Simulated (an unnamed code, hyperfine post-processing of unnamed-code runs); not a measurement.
# A contact shift by hand: 19F in Sr2FeO3F

A spin-polarised calculation (DFT, PBEsol+U, plane-wave PAW, default files (PAW set soft_2), collinear spin, scalar-relativistic; the unnamed code) with all Fe moments parallel (S = 2.5 each) puts a spin density ρ↑ − ρ↓ of 0.1562 e/Å³, counted along the moments, at one F nucleus (bonded to 1 Fe at 2.59 Å). Take g = 2, spin-only moments and Θ = 0 K (a pure Curie law); γ/2π of 19F is 40.0776 MHz/T.

**Task.** Find the contact field, the hyperfine constant and the contact shift at 298 K and 400 K, supposing that the crystal is a paramagnet with these local moments at both.

1. A spin density ρ_s carries a moment density μB ρ_s, and the contact field is B_c = (2μ₀/3) μB ρ_s. For 1 e/Å³ that is 7.769 T, so B_c = 1.214 T.

2. With H = A S·I summed over the ions, A = γB_c/(2πS) = 40.0776 × 1.214 / 2.5 = 19.5 MHz.

3. In a field B0 the paramagnet reaches only a fraction of saturation, M/M_sat = g μB (S + 1) B0 / [3 k_B (T − Θ)]. At 298 K this is 5.2595e-03 per tesla, or 6.15 % at 11.7 T.

4. The shift is that fraction of B_c over B0, so B0 drops out: δ = 1.214 × 5.2595e-03 × 10⁶ = 6390 ppm at 298 K.

5. At 400 K it scales by (298 − Θ)/(400 − Θ) = 0.745, to 4760 ppm.

6. The sign says that the spin at the nucleus is parallel to the Fe moments. Over this level and the 1 other of the session's ladder with the same moment and an open gap (any hybrids aside), the field runs from 1.21 to 1.24 T. Spin flips in this cell gave a rough Θ of -573 K, not relied on, which would scale the first shift by 0.34. The flip reverses only 2 of the 4 nearest couplings; if all are alike and farther ones are small, Θ would be near -1146 K, and at 298 K every shift would be 0.21 times the value at Θ = 0. Orbital and pseudocontact parts are not included.

Cost of the run (unnamed code, SCF and fields at the nuclei, PBEsol+U, spin-polarised, Sr2FeO3F, 14 atoms, k-mesh 3×6×6, cutoff 420 eV): 77 s of wall time on 4 threads of Arm Neoverse V1, shared host.

[Hosts, paths, dates, database ids (printed as entryN), source tags and the programs' standing remarks are cut or masked in the printed files.]
